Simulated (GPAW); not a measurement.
# Calculated records

## How the form of the self-energy moves the gap of CsGeCl3 (R3m)

It takes space group R3m (No. 160, trigonal). Conventional cell: a = 7.694 Å, b = 7.694 Å, c = 9.535 Å, α = 90.00°, β = 90.00°, γ = 120.00°. Nearest to Cs lie 12 Cl at 3.86 to 3.90 Å. Nearest to Ge lie 3 Cl at 2.37 Å. Cl has 2 Ge at 2.37 to 3.10 Å and 4 Cs at 3.86 to 3.90 Å nearest. Farther neighbours and most contacts between anions are not listed.

```xyz
5
Lattice="3.8468 2.2210 3.1783 -3.8468 2.2210 3.1783 0.0000 -4.4419 3.1783" Properties=species:S:1:pos:R:3 pbc="T T T"
Cs    0.0000    0.0000    9.5197
Ge    0.0000    0.0000    4.9156
Cl    0.0000   -2.0074    6.1725
Cl   -1.7385    1.0037    6.1725
Cl    1.7385    1.0037    6.1725
```

* method: DFT, LDA, plane waves, PAW (and 1 further level or step)
* program: GPAW 26.7.0
* settings of one run: cutoff 450 eV, GPAW PAW setups 1.2.1 data release, 4×4×4 k-mesh, nbands 203
* cost: 3 runs, 16 min in all on 4 MPI ranks of Arm Neoverse V1, shared host (the runs of this entry)
* notes: The cell and positions are those that the Materials Project relaxed with its own functionals (PBE, PBE+U or r2SCAN), kept fixed. Limits: no spin-orbit coupling. Bands and cutoff are finite, so the gap is not at the basis limit. The miss can reach some tenths of an eV and take either sign; the mesh is an error of its own. Mesh or cutoff lie under what a gap needs, so these runs test behaviour and cost; their gaps are not to be quoted.
* G0W0, Godby-Needs plasmon pole: 3.272 eV
* G0W0 with rALDA vertex: 3.235 eV
* known limits: not at the basis limit; no spin-orbit coupling

G0W0 with rALDA vertex: −0.037 eV against G0W0, Godby-Needs plasmon pole, at other bands or cutoff, so not like for like. With the rALDA kernel as a vertex the gap is 3.17 eV (in the polarisability), 3.43 eV (in the self-energy) and 3.35 eV (in both), against 3.27 eV without.

[Paths, hosts, dates, memory and timing lines, banners, echoed tables and standing remarks are left out of the program output.]

[Logs are printed without paths, hosts, clocks, repeated set-up lines and the standing remarks that a program may print on its own settings, such as how far it seeks lower states.]

[Runs of the session that timed out or met a known fault of the program may be left out.]

[Hosts, paths, dates, database ids (printed as entryN), source tags and the programs' standing remarks are cut or masked in the printed files.]
